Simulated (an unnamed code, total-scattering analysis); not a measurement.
## From input file to S(Q): amorphous As2Se3

Aim: the structure of amorphous As2Se3 at 300 K, and the X-ray and neutron patterns it would give.

Method: ab initio molecular dynamics with the unnamed code (PBE, plane waves, PAW set soft_1, Langevin thermostat, no spin, fixed volume). Composition: As 40.0, Se 60.0 atom %; 65 atoms. The average runs over 2.97 ps of 65 atoms, so shells between rare elements are rough. Mean temperature 304 K, largest m.s.d. 0.20 Å², energy drift +1 meV an atom (last third less first, no steady trend), Langevin friction 10 ps⁻¹; the first quarter of the run is discarded. Preparation: atoms packed at random with minimum distances, then 2.4 ps at 1500 K, 2.2 ps at 930 K and 2.2 ps at 500 K with a cheaper basis and a friction of 10 ps⁻¹ (mean temperature of the first stage 1488 K), too short to forget the start in full. So short a stretch relaxes bonds and nearest shells but still remembers its start.

**What is measured.** Se around As: 2.53 near room temperature. As-Se (Se neighbours around As), cut-off 0.280 nm, arsenic selenide glass (anomalous x-ray scattering with reverse Monte Carlo; “Does the 8-N bonding rule break down in As2Se3 glass?”, 2013, arxiv:1305.2559). As around As: 0.73 near room temperature. As-As (As neighbours around As), cut-off 0.290 nm, arsenic selenide glass (anomalous x-ray scattering with reverse Monte Carlo; “Does the 8-N bonding rule break down in As2Se3 glass?”, 2013, arxiv:1305.2559). As–Se distance: 2.37 Å near room temperature. As-Se first peak of partial g(r), arsenic selenide glass (anomalous x-ray scattering with reverse Monte Carlo; “Does the 8-N bonding rule break down in As2Se3 glass?”, 2013, arxiv:1305.2559).

## The run

The step of 2.625 fs has to resolve the fastest vibration, that of the lightest atoms and stiffest bonds. The volume is fixed, since the run is too short for a cell to find its own; the mean pressure then hints how far the functional is from its own density, with errors up to a few GPa from cell size, k-points and loose SCF steps (the program warns of the last). One k-point, Γ, is the usual economy for a cell of this size. Smeared occupations keep the forces smooth should levels come near the Fermi energy. A Langevin thermostat samples the right structure once equilibrated, but its friction lowers diffusion.

The input, input.yaml:

```yaml
crystal:
  lattice:
    - [12.2426, 0.0, 0.0]
    - [0.0, 12.2426, 0.0]
    - [0.0, 0.0, 12.2426]
  atoms:
    - { symbol: As, position: [0.34499, 0.7484, 0.06297] }
    - { symbol: As, position: [0.90155, 0.3074, 0.29118] }
    - { symbol: As, position: [0.7529, 0.552, 0.44087] }
    - { symbol: As, position: [0.27129, 0.92797, 0.75749] }
[... 59 atom lines left out ...]
    - { symbol: Se, position: [0.24492, 0.70823, 0.51583] }
    - { symbol: Se, position: [0.77831, 0.69275, 0.22096] }
kpoints:
  mp_grid: { grid: [1, 1, 1] }
scf:
  occupations: { method: fermi_dirac, width: 0.0259 }
hamiltonian:
  xc: pbe
  pseudopotentials: { kind: paw, paw: { folder: soft_1 } }
output:
  forces: true
  stress: true
md:
  timestep: 2.625
  n_steps: 1500
  ensemble: nvt_langevin
  temperature: 300.0
  initial_velocities: maxwell_boltzmann
  seed: 7
```

```console
$ dft run input.yaml --threads 16 --pin off --max-ram 32768MiB --backend cuda --events-out ev --progress --plain --runs-dir out --max-vram 52GiB
```

```text
Warning: md: disabling space-group detection — thermal motion breaks the input geometry's symmetry, so no spatial operation reduces the k-mesh or symmetrises the density; time reversal is kept, so that k and −k are [...]
Warning: output.stress: scf.convergence.dr2_threshold = 6.5e-8 eV (the default of an md: trajectory) is looser than the 6.5e-9 eV advised for a printed stress (1e-10 eV for each atom of the cell: 65). What an SCF [...]
Engine: dft, aarch64-unknown-linux-gnu
Pseudopotential: As, paw, valence charge 15, recommended cutoff 420 eV (normal), soft_1/As.paw
Pseudopotential: Se, paw, valence charge 16, recommended cutoff 420 eV (normal), soft_1/Se.paw
Functional definition: PBE
Crystal: 65 atoms, lattice volume = 1834.936 Å³
Basis set: ecut = 420 eV, 35825 PW (Γ), exchange–correlation on 180×180×180 points (8 copies of the dense FFT grid, shifted against one another)
Bands: 609, of which v1, the nominal top of the filled ones, is band 507 counted from 1 (506 counted from 0)
k-points: 1
[... other set-up lines, SCF lines and steps between those shown are left out ...]
md step     0: t =     0.00 fs  T =   295.4 K  F+E_penalty+E_count = -339549.52821454 eV  E_kin = 2.481792 eV  P_inst = 1.1290 GPa  (15 SCF iters)
md step     1: t =     2.62 fs  T =   303.7 K  F+E_penalty+E_count = -339549.56855292 eV  E_kin = 2.551977 eV  P_inst = 1.1533 GPa  (9 SCF iters)
md step    60: t =   157.50 fs  T =   293.3 K  F+E_penalty+E_count = -339550.92412740 eV  E_kin = 2.464668 eV  P_inst = 0.9194 GPa  (10 SCF iters)
md step   120: t =   315.00 fs  T =   310.3 K  F+E_penalty+E_count = -339551.49359795 eV  E_kin = 2.607492 eV  P_inst = 1.1531 GPa  (9 SCF iters)
md step   180: t =   472.50 fs  T =   257.1 K  F+E_penalty+E_count = -339552.06216774 eV  E_kin = 2.159775 eV  P_inst = 0.8348 GPa  (9 SCF iters)
md step   240: t =   630.00 fs  T =   299.2 K  F+E_penalty+E_count = -339551.34037858 eV  E_kin = 2.513572 eV  P_inst = 0.3058 GPa  (9 SCF iters)
md step   300: t =   787.50 fs  T =   302.8 K  F+E_penalty+E_count = -339551.93643950 eV  E_kin = 2.543724 eV  P_inst = 1.0127 GPa  (9 SCF iters)
md step   360: t =   945.00 fs  T =   316.8 K  F+E_penalty+E_count = -339551.99519280 eV  E_kin = 2.661526 eV  P_inst = 0.8337 GPa  (9 SCF iters)
md step   480: t =  1260.00 fs  T =   332.8 K  F+E_penalty+E_count = -339552.26788602 eV  E_kin = 2.796394 eV  P_inst = 0.3777 GPa  (9 SCF iters)
md step   600: t =  1575.00 fs  T =   355.8 K  F+E_penalty+E_count = -339552.25749636 eV  E_kin = 2.989516 eV  P_inst = 0.8331 GPa  (9 SCF iters)
md step   720: t =  1890.00 fs  T =   324.7 K  F+E_penalty+E_count = -339551.82548846 eV  E_kin = 2.728058 eV  P_inst = 0.5705 GPa  (9 SCF iters)
md step   840: t =  2205.00 fs  T =   308.9 K  F+E_penalty+E_count = -339552.55066068 eV  E_kin = 2.595740 eV  P_inst = 0.4669 GPa  (9 SCF iters)
md step   960: t =  2520.00 fs  T =   286.0 K  F+E_penalty+E_count = -339551.60365511 eV  E_kin = 2.403264 eV  P_inst = 0.7351 GPa  (9 SCF iters)
md step  1080: t =  2835.00 fs  T =   281.8 K  F+E_penalty+E_count = -339551.89956458 eV  E_kin = 2.367828 eV  P_inst = 0.7853 GPa  (9 SCF iters)
md step  1200: t =  3150.00 fs  T =   290.6 K  F+E_penalty+E_count = -339551.28835122 eV  E_kin = 2.441287 eV  P_inst = 0.4900 GPa  (9 SCF iters)
md step  1320: t =  3465.00 fs  T =   255.1 K  F+E_penalty+E_count = -339551.70744927 eV  E_kin = 2.143156 eV  P_inst = 0.6037 GPa  (9 SCF iters)
md step  1440: t =  3780.00 fs  T =   328.7 K  F+E_penalty+E_count = -339551.54355317 eV  E_kin = 2.762100 eV  P_inst = 0.6889 GPa  (9 SCF iters)
[... last step's energies and forces left out ...]
--- MD trajectory: 1500 steps, t = 0.0 → 3937.5 fs ---
  final state: T = 338.1 K   F+E_penalty+E_count = -339551.72286533 eV   E_kin = 2.840784 eV
```

Run time: 16 min on 1 × NVIDIA GB200 with 16 threads of Arm Neoverse V2, with other jobs on the host, peak memory 1.4 GiB.

## Analysis

S(Q) is the Faber–Ziman total, Σ ci cj fi fj (Sij − 1)/⟨f⟩² + 1. Below 4 Å⁻¹ the partials are summed on the cell's own reciprocal vectors (from 0.51 Å⁻¹) and folded with a Gaussian of σ = 0.11 Å⁻¹; above it they are transforms of g(r) out to 8.3 Å, tapered over the last 40 %. The fold lowers sharp peaks, and with so few vectors their positions are good to about 0.1 Å⁻¹. X-rays take neutral-atom form factors, neutrons coherent lengths (As 6.58, Se 7.97 fm). G(r) = 4πrρ₀[g(r) − 1] carries the resolution of a Lorch-windowed transform up to 20 Å⁻¹. The patterns are simulated, not measured. The cell is small: beyond half the box only the part of each shell inside it is counted, and low-Q values rest on few vectors. It is averaged over 126 frames.

| T (K) | state | density (g/cm³) | first clear X-ray maximum (Å⁻¹) | its height (X-ray) | first clear neutron maximum (Å⁻¹) | its height (neutron) | As–Se (Å) | Se around As | Se–Se (Å) | held | D over the elements, rough (10⁻⁹ m²/s) |
| --- | --- | --- | --- | --- | --- | --- | --- | --- | --- | --- | --- |
| 300 | rigid | 4.550 | 2.14 | 1.31 | 2.13 | 1.32 | 2.46 | 2.10 | 2.40 | volume, 0.6 GPa mean | - |

X-ray S(Q):

```
Q (Å⁻¹)  300 K
    0.8   0.12
    1.1   0.31
    1.4   0.44
    1.7   0.47
    2.0   1.09
    2.3   1.19
    2.6   1.05
    2.9   0.94
    3.2   1.08
    3.5   1.26
    3.8   1.15
    4.1   0.84
    4.4   0.74
    4.7   0.86
    5.0   0.99
    5.3   1.07
    5.6   1.16
    5.9   1.14
    6.2   1.01
    6.5   0.92
    6.8   0.92
    7.1   0.93
    7.4   0.96
    7.7   1.02
    8.0   1.06
    8.3   1.07
    8.6   1.05
    8.9   1.01
```

At 300 K the maxima of S(Q), Q in Å⁻¹ (height), are X-ray: 2.14 (1.31), 3.58 (1.28), 5.73 (1.17), 8.23 (1.07); neutron: 2.13 (1.32), 3.58 (1.29), 5.73 (1.17), 8.27 (1.06). Its shells:

```
 pair  first peak (Å)  g there  first minimum (Å)  g there                    neighbours  X-ray weight (f = Z)  neutron weight
Se–Se            2.40      1.5               2.90     0.34                           0.8                  0.37            0.42
As–Se            2.46      5.6               2.82     0.45  2.1 Se per As, 1.4 As per Se                  0.48            0.46
As–As            2.53      3.7               2.96     0.26                           1.0                  0.15            0.13
```

Bonded neighbours (only these pairs count: cutoffs As–Se 2.82 Å): As: 0 3.1 %, 1 16 %, 2 48 %, 3 31 %, 4 1.0 %; Se: 0 10 %, 1 41 %, 2 47 %, 3 2.1 %. For As–Se g doesn't fall to zero at the cutoff, so those shares hang on where it is put. Se–As–Se peak at 98° and As–Se–As peak at 92°. These counts come from 15 frames.

The tapered transform alone would put 1.17 at the X-ray maximum of 2.14 Å⁻¹, where the reciprocal vectors give 1.31: a cut in r lowers sharp peaks, which is why the direct sum is used there.

**Reading.** The first As–Se shell holds 2.1 Se at 2.46 Å, with no empty gap behind it. The first Se–Se shell holds 0.8 Se at 2.40 Å. Besides As–Se (2.46 Å) there are bonds within one sublattice: As–As at 2.53 Å (1.0 As per As). They come from an excess of an element or from broken chemical order, which a quench of picoseconds from a random start overstates. It is one small sample quenched within picoseconds, so it is less relaxed than a real glass or film.

| quantity | measured | this run |
| --- | --- | --- |
| Se around As | 2.5 | 2.1 |
| As around As | 0.7 | 1.0 |
| As–Se distance (Å) | 2.37 | 2.46 |

Se around As: the run is off by -0.43. As around As: the run agrees with the measurement (largest miss 0.23, allowed 0.4). As–Se distance: the run is off by +0.08. Measured coordination numbers hang on where the integral is cut, by half a neighbour or more in dense liquids.

[Logs are printed without paths, hosts, clocks, repeated set-up lines and the standing remarks that a program may print on its own settings, such as how far it seeks lower states.]
